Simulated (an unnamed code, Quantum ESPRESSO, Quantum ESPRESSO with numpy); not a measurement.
# LiF: band edges in two programs, part 2 of 4

Wanted: the same band-edge quantities of LiF from two programs at one cell.

Quantum ESPRESSO 7.5 and the unnamed code; DFT LDA, scalar-relativistic, plane waves, PseudoDojo stringent norm-conserving pseudopotentials (the session's first sound run).

So far, gap on the ground-state mesh (eV): step 2 (ground state, Quantum ESPRESSO) 7.87.

### 3. Bands over the whole zone, Quantum ESPRESSO

A mesh of 24×24×12 points at fixed density shows where the extrema lie and feeds the interpolation.

Input file nscf.in:

```
&CONTROL
  verbosity = 'high'
  calculation = 'nscf'
  prefix      = 'x'
  outdir      = './tmp'
  pseudo_dir  = './pseudo'
/
&SYSTEM
  nbnd = 20
  ibrav       = 0
  nat         = 4
  ntyp        = 2
  ecutwfc     = 96.0
  occupations = 'fixed'
/
&ELECTRONS
  diago_full_acc = .true.
  diago_thr_init = 1.0d-9
  conv_thr         = 1.0d-12
  mixing_beta      = 0.7
  electron_maxstep = 100
/
ATOMIC_SPECIES
 Li      6.9400  Li.upf
 F      18.9984  F.upf
CELL_PARAMETERS angstrom
     3.028926639    0.000000000    0.000000000
    -1.514463319    2.623127416    0.000000000
     0.000000000    0.000000000    4.648956486
ATOMIC_POSITIONS crystal
 Li     0.333333333   0.666666667   0.384222858
 Li     0.666666667   0.333333333   0.884222858
 F      0.333333333   0.666666667   0.990775142
 F      0.666666667   0.333333333   0.490775142
K_POINTS automatic
 24 24 12 0 0 0
```

Run with:

```bash
$ OMP_NUM_THREADS=1 mpirun -n 4 pw.x -nk 4 -in nscf.in > nscf.out
```

The program printed:

```text
[banner, memory and clock lines left out]
Program PWSCF v.7.5

     Atomic positions and unit cell read from directory:
     ./tmp/x.save/

     Message from routine setup:
     using ibrav=0 with symmetry is DISCOURAGED, use correct ibrav instead

     G-vector sticks info

     bravais-lattice index     =            0
     lattice parameter (alat)  =       5.7238  a.u.
     unit-cell volume          =     249.2644 (a.u.)^3
     number of atoms/cell      =            4
     number of atomic types    =            2
     number of electrons       =        20.00
     number of Kohn-Sham states=           20
     kinetic-energy cutoff     =      96.0000  Ry
     charge density cutoff     =     384.0000  Ry
     Exchange-correlation= SLA  PW   NOGX NOGC
                           (   1   4   0   0   0   0   0)

     celldm(1)=   5.723842  celldm(2)=   0.000000  celldm(3)=   0.000000
     celldm(4)=   0.000000  celldm(5)=   0.000000  celldm(6)=   0.000000

     crystal axes: (cart. coord. in units of alat)
               a(1) = (   1.000000   0.000000   0.000000 )
               a(2) = (  -0.500000   0.866025   0.000000 )
               a(3) = (   0.000000   0.000000   1.534853 )

     reciprocal axes: (cart. coord. in units 2 pi/alat)
               b(1) = (  1.000000  0.577350 -0.000000 )
               b(2) = (  0.000000  1.154701  0.000000 )
               b(3) = (  0.000000 -0.000000  0.651528 )

     PseudoPot. # 1 for Li read from file:
     ./pseudo/Li.upf
     Pseudo is Norm-conserving, Zval =  3.0
     Using radial grid of 1944 points,  4 beta functions with:
                l(1) =   0
                l(2) =   0
                l(3) =   1
                l(4) =   1

     PseudoPot. # 2 for F  read from file:
     ./pseudo/F.upf
     Pseudo is Norm-conserving + core correction, Zval =  7.0
     Using radial grid of  824 points,  5 beta functions with:
                l(1) =   0
                l(2) =   0
                l(3) =   1
                l(4) =   1
                l(5) =   2

     atomic species   valence    mass     pseudopotential
     Li                3.00     6.94000     Li( 1.00)
     F                 7.00    18.99840     F ( 1.00)

     12 Sym. Ops. (no inversion) found ( 6 have fractional translation)

   Cartesian axes

     site n.     atom                  positions (alat units)
         1        Li     tau(   1) = (  -0.0000000   0.5773503   0.5897255  )
         2        Li     tau(   2) = (   0.5000000   0.2886751   1.3571519  )
         3        F      tau(   3) = (  -0.0000000   0.5773503   1.5206940  )
         4        F      tau(   4) = (   0.5000000   0.2886751   0.7532676  )

   Crystallographic axes

     site n.     atom                  positions (cryst. coord.)
         1        Li     tau(   1) = (  0.3333333  0.6666667  0.3842229  )
         2        Li     tau(   2) = (  0.6666667  0.3333333  0.8842229  )
         3        F      tau(   3) = (  0.3333333  0.6666667  0.9907751  )
         4        F      tau(   4) = (  0.6666667  0.3333333  0.4907751  )

     number of k points=   427
                       cart. coord. in units 2pi/alat
        k(    1) = (   0.0000000   0.0000000   0.0000000), wk =   0.0002894
        k(    2) = (   0.0000000   0.0000000   0.0542940), wk =   0.0005787
        k(    3) = (   0.0000000   0.0000000   0.1085880), wk =   0.0005787
        k(    4) = (   0.0000000   0.0000000   0.1628821), wk =   0.0005787
        k(    5) = (   0.0000000   0.0000000   0.2171761), wk =   0.0005787
        k(    6) = (   0.0000000   0.0000000   0.2714701), wk =   0.0005787
        [...]

                       cryst. coord.
        k(    1) = (   0.0000000   0.0000000   0.0000000), wk =   0.0002894
        k(    2) = (   0.0000000   0.0000000   0.0833333), wk =   0.0005787
        k(    3) = (   0.0000000   0.0000000   0.1666667), wk =   0.0005787
        k(    4) = (   0.0000000   0.0000000   0.2500000), wk =   0.0005787
        k(    5) = (   0.0000000   0.0000000   0.3333333), wk =   0.0005787
        k(    6) = (   0.0000000   0.0000000   0.4166667), wk =   0.0005787
        [...]

     Dense  grid:    31657 G-vectors     FFT dimensions: (  36,  36,  60)

     The potential is recalculated from file :
     ./tmp/x.save/charge-density

     Starting wfcs are   12 randomized atomic wfcs +    8 random wfcs

     Band Structure Calculation
     Davidson diagonalization with overlap

     Computing kpt #:     1  of   107 on this pool

     Computing kpt #:     2  of   107 on this pool

     Computing kpt #:     3  of   107 on this pool

     Computing kpt #:     4  of   107 on this pool

     Computing kpt #:     5  of   107 on this pool

     Computing kpt #:     6  of   107 on this pool

     Computing kpt #:     7  of   107 on this pool

     Computing kpt #:     8  of   107 on this pool

     Computing kpt #:     9  of   107 on this pool

     Computing kpt #:    10  of   107 on this pool

     Computing kpt #:    11  of   107 on this pool

     Computing kpt #:    12  of   107 on this pool

     Computing kpt #:    13  of   107 on this pool

     Computing kpt #:    14  of   107 on this pool

     Computing kpt #:    15  of   107 on this pool

     Computing kpt #:    16  of   107 on this pool

[...]
Computing kpt #:   100  of   107 on this pool

     Computing kpt #:   101  of   107 on this pool

     Computing kpt #:   102  of   107 on this pool

     Computing kpt #:   103  of   107 on this pool

     Computing kpt #:   104  of   107 on this pool

     Computing kpt #:   105  of   107 on this pool

     Computing kpt #:   106  of   107 on this pool

     Computing kpt #:   107  of   107 on this pool

     ethr =  1.00E-09,  avg # of iterations = 17.9

     End of band structure calculation

          k = 0.0000 0.0000 0.0000 (  3945 PWs)   bands (ev):

   -39.9153 -39.8464 -19.9193 -19.6177  -3.3184  -1.4238  -1.4238  -1.0323
    -1.0323  -0.7883   7.0847  11.4986  14.9674  17.6779  17.6779  18.8919
    18.8919  20.1729  23.1928  23.9269

          k = 0.0000 0.0000 0.0543 (  3951 PWs)   bands (ev):

   -39.9141 -39.8476 -19.9148 -19.6236  -3.2786  -1.4172  -1.4172  -1.0390
    -1.0390  -0.8364   7.1411  11.3560  15.0918  17.6777  17.6777  18.8456
    18.8456  19.9257  23.5179  24.0139

          k = 0.0000 0.0000 0.1086 (  3945 PWs)   bands (ev):

   -39.9107 -39.8510 -19.9014 -19.6405  -3.1615  -1.3978  -1.3978  -1.0587
    -1.0587  -0.9758   7.3073  10.9849  15.4096  17.6817  17.6817  18.7178
    18.7178  19.3868  24.2655  24.2655

          k = 0.0000 0.0000 0.1629 (  3951 PWs)   bands (ev):

   -39.9052 -39.8565 -19.8798 -19.6669  -2.9736  -1.3669  -1.3669  -1.1934
    -1.0900  -1.0900   7.5743  10.4873  15.8244  17.7014  17.7014  18.5359
    18.5359  18.7882  24.6560  24.6560

     [... levels at further points cut ...]
          k = 0.3333 0.5774-0.3258 (  3978 PWs)   bands (ev):

   -39.8418 -39.8418 -19.6874 -19.6874  -2.6323  -2.6323  -2.3172  -2.3172
    -1.2068  -1.2068  11.6851  11.6851  12.7432  12.7432  18.2339  18.2339
    20.7166  20.7166  21.7158  21.7158

     highest occupied, lowest unoccupied level (ev):    -0.7883    7.0847

     XML data file, pseudopotentials, collected wavefunctions
```

This step gave:

```
gap on the band mesh : 7.873 eV
```

### 4. Effective masses, Quantum ESPRESSO

The curvature is taken from levels at small steps around each extremum, in 13 directions and at two step lengths.

bands.in, as its differences from nscf.in of step 3:

```diff
@@ -2,3 +2,3 @@
   verbosity = 'high'
-  calculation = 'nscf'
+  calculation = 'bands'
   prefix      = 'x'
@@ -34,3 +34,12 @@
  F      0.666666667   0.333333333   0.490775142
-K_POINTS automatic
- 24 24 12 0 0 0
+K_POINTS crystal
+ 106
+   0.000000000  0.000000000  0.000000000 1
+   0.003856549 -0.001928275  0.000000000 1
+   0.000000000  0.003339870  0.000000000 1
+   0.000000000  0.000000000  0.005919235 1
+   0.002726992  0.000998148  0.000000000 1
+   0.002726992 -0.003725140  0.000000000 1
+   0.002726992 -0.001363496  0.004185531 1
+   0.002726992 -0.001363496 -0.004185531 1
+      [... 98 more points cut here ...]
```

Run with:

```bash
$ OMP_NUM_THREADS=1 mpirun -n 4 pw.x -nk 4 -in bands.in > bands.out
```

The program printed:

```text
[banner, memory and clock lines left out]
Program PWSCF v.7.5

     Atomic positions and unit cell read from directory:
     ./tmp/x.save/

     Message from routine setup:
     using ibrav=0 with symmetry is DISCOURAGED, use correct ibrav instead

     G-vector sticks info

     bravais-lattice index     =            0
     lattice parameter (alat)  =       5.7238  a.u.
     unit-cell volume          =     249.2644 (a.u.)^3
     number of atoms/cell      =            4
     number of atomic types    =            2
     number of electrons       =        20.00
     number of Kohn-Sham states=           20
     kinetic-energy cutoff     =      96.0000  Ry
     charge density cutoff     =     384.0000  Ry
     Exchange-correlation= SLA  PW   NOGX NOGC
                           (   1   4   0   0   0   0   0)

     celldm(1)=   5.723842  celldm(2)=   0.000000  celldm(3)=   0.000000
     celldm(4)=   0.000000  celldm(5)=   0.000000  celldm(6)=   0.000000

     crystal axes: (cart. coord. in units of alat)
               a(1) = (   1.000000   0.000000   0.000000 )
               a(2) = (  -0.500000   0.866025   0.000000 )
               a(3) = (   0.000000   0.000000   1.534853 )

     reciprocal axes: (cart. coord. in units 2 pi/alat)
               b(1) = (  1.000000  0.577350 -0.000000 )
               b(2) = (  0.000000  1.154701  0.000000 )
               b(3) = (  0.000000 -0.000000  0.651528 )

     PseudoPot. # 1 for Li read from file:
     ./pseudo/Li.upf
     Pseudo is Norm-conserving, Zval =  3.0
     Using radial grid of 1944 points,  4 beta functions with:
                l(1) =   0
                l(2) =   0
                l(3) =   1
                l(4) =   1

     PseudoPot. # 2 for F  read from file:
     ./pseudo/F.upf
     Pseudo is Norm-conserving + core correction, Zval =  7.0
     Using radial grid of  824 points,  5 beta functions with:
                l(1) =   0
                l(2) =   0
                l(3) =   1
                l(4) =   1
                l(5) =   2

     atomic species   valence    mass     pseudopotential
     Li                3.00     6.94000     Li( 1.00)
     F                 7.00    18.99840     F ( 1.00)

     12 Sym. Ops. (no inversion) found ( 6 have fractional translation)

   Cartesian axes

     site n.     atom                  positions (alat units)
         1        Li     tau(   1) = (  -0.0000000   0.5773503   0.5897255  )
         2        Li     tau(   2) = (   0.5000000   0.2886751   1.3571519  )
         3        F      tau(   3) = (  -0.0000000   0.5773503   1.5206940  )
         4        F      tau(   4) = (   0.5000000   0.2886751   0.7532676  )

   Crystallographic axes

     site n.     atom                  positions (cryst. coord.)
         1        Li     tau(   1) = (  0.3333333  0.6666667  0.3842229  )
         2        Li     tau(   2) = (  0.6666667  0.3333333  0.8842229  )
         3        F      tau(   3) = (  0.3333333  0.6666667  0.9907751  )
         4        F      tau(   4) = (  0.6666667  0.3333333  0.4907751  )

     number of k points=   106
                       cart. coord. in units 2pi/alat
        k(    1) = (   0.0000000   0.0000000   0.0000000), wk =   0.0188679
        k(    2) = (   0.0038565  -0.0000000   0.0000000), wk =   0.0188679
        k(    3) = (   0.0000000   0.0038565   0.0000000), wk =   0.0188679
        k(    4) = (   0.0000000   0.0000000   0.0038565), wk =   0.0188679
        k(    5) = (   0.0027270   0.0027270   0.0000000), wk =   0.0188679
        k(    6) = (   0.0027270  -0.0027270   0.0000000), wk =   0.0188679
        [...]

                       cryst. coord.
        k(    1) = (   0.0000000   0.0000000   0.0000000), wk =   0.0188679
        k(    2) = (   0.0038565  -0.0019283   0.0000000), wk =   0.0188679
        k(    3) = (   0.0000000   0.0033399   0.0000000), wk =   0.0188679
        k(    4) = (   0.0000000   0.0000000   0.0059192), wk =   0.0188679
        k(    5) = (   0.0027270   0.0009981   0.0000000), wk =   0.0188679
        k(    6) = (   0.0027270  -0.0037251   0.0000000), wk =   0.0188679
        [...]

     Dense  grid:    31657 G-vectors     FFT dimensions: (  36,  36,  60)

     The potential is recalculated from file :
     ./tmp/x.save/charge-density

     Starting wfcs are   12 randomized atomic wfcs +    8 random wfcs

     Band Structure Calculation
     Davidson diagonalization with overlap

     Computing kpt #:     1  of    27 on this pool

     Computing kpt #:     2  of    27 on this pool

     Computing kpt #:     3  of    27 on this pool

     Computing kpt #:     4  of    27 on this pool

     Computing kpt #:     5  of    27 on this pool

     Computing kpt #:     6  of    27 on this pool

     Computing kpt #:     7  of    27 on this pool

     Computing kpt #:     8  of    27 on this pool

     Computing kpt #:     9  of    27 on this pool

     Computing kpt #:    10  of    27 on this pool

     Computing kpt #:    11  of    27 on this pool

     Computing kpt #:    12  of    27 on this pool

     Computing kpt #:    13  of    27 on this pool

     Computing kpt #:    14  of    27 on this pool

     Computing kpt #:    15  of    27 on this pool

     Computing kpt #:    16  of    27 on this pool

[...]
Computing kpt #:    20  of    27 on this pool

     Computing kpt #:    21  of    27 on this pool

     Computing kpt #:    22  of    27 on this pool

     Computing kpt #:    23  of    27 on this pool

     Computing kpt #:    24  of    27 on this pool

     Computing kpt #:    25  of    27 on this pool

     Computing kpt #:    26  of    27 on this pool

     Computing kpt #:    27  of    27 on this pool

     ethr =  1.00E-09,  avg # of iterations = 31.3

     End of band structure calculation

          k = 0.0000 0.0000 0.0000 (  3945 PWs)   bands (ev):

   -39.9153 -39.8464 -19.9193 -19.6177  -3.3184  -1.4238  -1.4238  -1.0323
    -1.0323  -0.7883   7.0847  11.4986  14.9674  17.6779  17.6779  18.8919
    18.8919  20.1729  23.1928  23.9269

          k = 0.0039-0.0000 0.0000 (  3945 PWs)   bands (ev):

   -39.9153 -39.8464 -19.9193 -19.6177  -3.3184  -1.4239  -1.4239  -1.0325
    -1.0323  -0.7884   7.0850  11.4988  14.9672  17.6774  17.6780  18.8921
    18.8922  20.1729  23.1879  23.9258

          k = 0.0000 0.0039 0.0000 (  3945 PWs)   bands (ev):

   -39.9153 -39.8464 -19.9193 -19.6177  -3.3184  -1.4239  -1.4239  -1.0325
    -1.0323  -0.7884   7.0850  11.4988  14.9672  17.6774  17.6780  18.8921
    18.8922  20.1729  23.1879  23.9258

          k = 0.0000 0.0000 0.0039 (  3945 PWs)   bands (ev):

   -39.9153 -39.8464 -19.9193 -19.6178  -3.3182  -1.4238  -1.4238  -1.0323
    -1.0323  -0.7886   7.0850  11.4979  14.9680  17.6779  17.6779  18.8917
    18.8917  20.1716  23.1946  23.9274

     [... levels at further points cut ...]
          k = 0.0083-0.0083-0.0083 (  3957 PWs)   bands (ev):

   -39.9152 -39.8464 -19.9190 -19.6179  -3.3169  -1.4248  -1.4244  -1.0342
    -1.0326  -0.7898   7.0886  11.4965  14.9686  17.6732  17.6786  18.8928
    18.8932  20.1664  23.1573  23.9188

     XML data file, pseudopotentials, collected wavefunctions
```

This step gave:

```
gap                             : 7.873 eV
least direct gap at the extrema : 7.873 eV
```

Principal masses from central differences at 0.008 and 0.03 1/Å; none where several bands meet, where no mass tensor could be fitted or where the gap at the point is too small for a parabola; 0.04 and 0.08 1/Å away from Γ, extrapolated to zero step, since the plane-wave count jumps with k. Band extrema:

| band | point | k1 | k2 | k3 | valleys in the zone | degeneracy | E - E_VBM (eV) | direct gap there (eV) | m1 (m_e) | m2 (m_e) | m3 (m_e) | DOS mass of one valley (m_e) | conductivity mass (m_e) | non-parabolicity (1/eV) |
| --- | --- | --- | --- | --- | --- | --- | --- | --- | --- | --- | --- | --- | --- | --- |
| conduction | Γ | 0 | 0 | 0 | 1 | 1 | 7.873 | 7.873 | 0.853 | 0.887 | 0.887 | 0.876 | 0.875 | - |
| valence | Γ | 0 | 0 | 0 | 1 | 1 | 0 | 7.873 | 0.999 | 6.31 | 6.31 | 3.41 | 2.28 | - |

Cartesian directions of the cell. Directional masses, by row:

| band | point | branch from the edge | offset from the edge (eV) | m along 100 (m_e) | m along 010 (m_e) | m along 001 (m_e) | m along 110 (m_e) | m along 101 (m_e) | m along 011 (m_e) | m along 111 (m_e) |
| --- | --- | --- | --- | --- | --- | --- | --- | --- | --- | --- |
| conduction | Γ | 1 | 0 | 0.887 | 0.887 | 0.852 | 0.887 | 0.87 | 0.87 | 0.875 |
| valence | Γ | 1 | 0 | 6.28 | 6.28 | 0.997 | 6.28 | 1.73 | 1.73 | 2.28 |

The refined gap is 7.873 eV, within a few meV of the value on the ground-state mesh.

### 5. Transport from the interpolated bands, Quantum ESPRESSO

Boltzmann transport with one relaxation time: doping only moves the chemical potential, and τ drops out of the Seebeck and Hall coefficients.

This step: DFT LDA, scalar-relativistic, plane waves, PseudoDojo stringent norm-conserving pseudopotentials (Quantum ESPRESSO with numpy post-processing).

This step gave:

- hole density-of-states mass at 300 K: 3.79 m_e, all valleys
- electron density-of-states mass at 300 K: 0.89 m_e, all valleys; rough where light
- gap used: 7.873 eV

Mean of the diagonal. Seebeck coefficient against n-type doping:

| n-type doping (cm^-3) | 300 K (μV/K) | 600 K (μV/K) | 900 K (μV/K) |
| --- | --- | --- | --- |
| 1.0e17 | -676 | -765 | -818 |
| 1.0e18 | -477 | -567 | -620 |
| 3.0e18 | -384 | -472 | -525 |
| 1.0e19 | -282 | -369 | -422 |
| 3.0e19 | -194 | -277 | -329 |
| 1.0e20 | -111 | -182 | -230 |
| 3.0e20 | -57.9 | -108 | -149 |
| 1.0e21 | -28 | -55.2 | -80.3 |

Mean of the diagonal. Seebeck coefficient against p-type doping:

| p-type doping (cm^-3) | 300 K (μV/K) | 600 K (μV/K) | 900 K (μV/K) |
| --- | --- | --- | --- |
| 1.0e17 | 864 | 981 | 1074 |
| 1.0e18 | 665 | 782 | 875 |
| 3.0e18 | 571 | 688 | 781 |
| 1.0e19 | 468 | 584 | 677 |
| 3.0e19 | 374 | 490 | 582 |
| 1.0e20 | 274 | 388 | 480 |
| 3.0e20 | 188 | 298 | 388 |
| 1.0e21 | 111 | 209 | 293 |

Settings: bands on 24×24×12 points, 2650 star functions (5 a point), sums on 132×132×72; no shift of the gap.

(Continued in part 3 of 4.)

[Launcher and loader lines and one remark on files are left out of these logs.]

[Logs are printed without paths, hosts, clocks, repeated set-up lines and the standing remarks that a program may print on its own settings, such as how far it seeks lower states.]

[Hosts, paths, dates, database ids (printed as entryN), source tags and the programs' standing remarks are cut or masked in the printed files.]
